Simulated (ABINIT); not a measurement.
A series of runs on AlAs (F-43m).

Symmetry: F-43m, No. 216, cubic system. The conventional cell has a = 5.661 Å, b = 5.661 Å, c = 5.661 Å, α = 90.00°, β = 90.00°, γ = 90.00°. Nearest to Al lie 4 As at 2.45 Å. Nearest to As lie 4 Al at 2.45 Å. Farther neighbours are not listed.

```
Al As
1.0
     0.00000    2.83040    2.83040
     2.83040    0.00000    2.83040
     2.83040    2.83040    0.00000
Al As
1 1
Direct
  0.00000 0.00000 0.00000
  0.25000 0.25000 0.25000
```

The cell and positions come from the Crystallography Open Database and are kept as given unless a step says otherwise.

Binding of the lowest exciton below the direct gap on several meshes. The term is the screened Coulomb energy of one cell of the mesh. Program: ABINIT 10.8.3.

| run | mesh cell's Coulomb term (eV) | binding (eV) |
| --- | --- | --- |
| 12×12×12 | 0.1014 | 0.103 |
| 10×10×10 | 0.1217 | 0.123 |
| 8×8×8 | 0.1522 | 0.153 |
| 4×4×4 | 0.3043 | 0.286 |

Question: Fit the values against the mesh cell's Coulomb term by a straight line and predict the withheld run, 6×6×6 (mesh cell's Coulomb term = 0.2029). How good is the prediction?

Least squares: the means are x = 0.1699 and y = 0.166 eV; Σ(x − x̄)(y − ȳ) = 0.02275 and Σ(x − x̄)² = 0.02539, so the slope is 0.8959.

binding: 0.014 +0.8959 x eV, with an r.m.s. residual of 0.002 eV. It predicts 0.196 eV; the run gave 0.200 eV, a miss of +0.004 eV, 2 % of the range of the series. The prediction is good.

The binding follows the mesh's own term while the mesh is too coarse to resolve the exciton, and levels off only beyond that, so no converged binding can be read from this line.

Limits: not at the basis limit; no spin-orbit coupling; coarse k mesh.

Measured cost of this study's runs, whether or not they are used above (ABINIT, PBE, AlAs, 2 atoms, cutoff 44 Ha), all on 4 MPI ranks of Arm Neoverse V1, shared host:

| run | k-mesh | bands | empty bands | screening cutoff | wall time |
| --- | --- | --- | --- | --- | --- |
| SCF | 6×6×6 | – | – | – | 14 s |
| states at fixed density | 4×4×4 | 123 | – | – | 1.9 min |
| BSE | 4×4×4 | 14 | 1 | 3 Ha | 4.2 s |
| states at fixed density | 6×6×6 | 25 | – | – | 10 s |
| BSE | 6×6×6 | 14 | 1 | 3 Ha | 17 s |
| states at fixed density | 8×8×8 | 25 | – | – | 18 s |
| BSE | 8×8×8 | 14 | 1 | 3 Ha | 90 s |
| states at fixed density | 10×10×10 | 25 | – | – | 26 s |
| BSE | 10×10×10 | 14 | 1 | 3 Ha | 6.1 min |
| states at fixed density | 12×12×12 | 25 | – | – | 35 s |
| BSE | 12×12×12 | 14 | 1 | 3 Ha | 20 min |

Each time is that of one step. Some steps read the files of earlier runs, which need not all be listed here.

[Paths, hosts, dates, memory and timing lines, banners, echoed tables and standing remarks are left out of the program output.]

[Logs are printed without paths, hosts, clocks, repeated set-up lines and the standing remarks that a program may print on its own settings, such as how far it seeks lower states.]

[Runs of the session that timed out or met a known fault of the program may be left out.]

[Hosts, paths, dates, database ids (printed as entryN), source tags and the programs' standing remarks are cut or masked in the printed files.]

[G0W0 gaps are taken among the corrected bands and points alone; a level outside them can change the order at an edge.]

[Where the unnamed code stands beside ABINIT at settings called matched, ABINIT's density can come from a denser mesh and the files from another edition; pairs whose starting gaps differed by over 0.03 eV were left out, so agreement reads better than it is.]
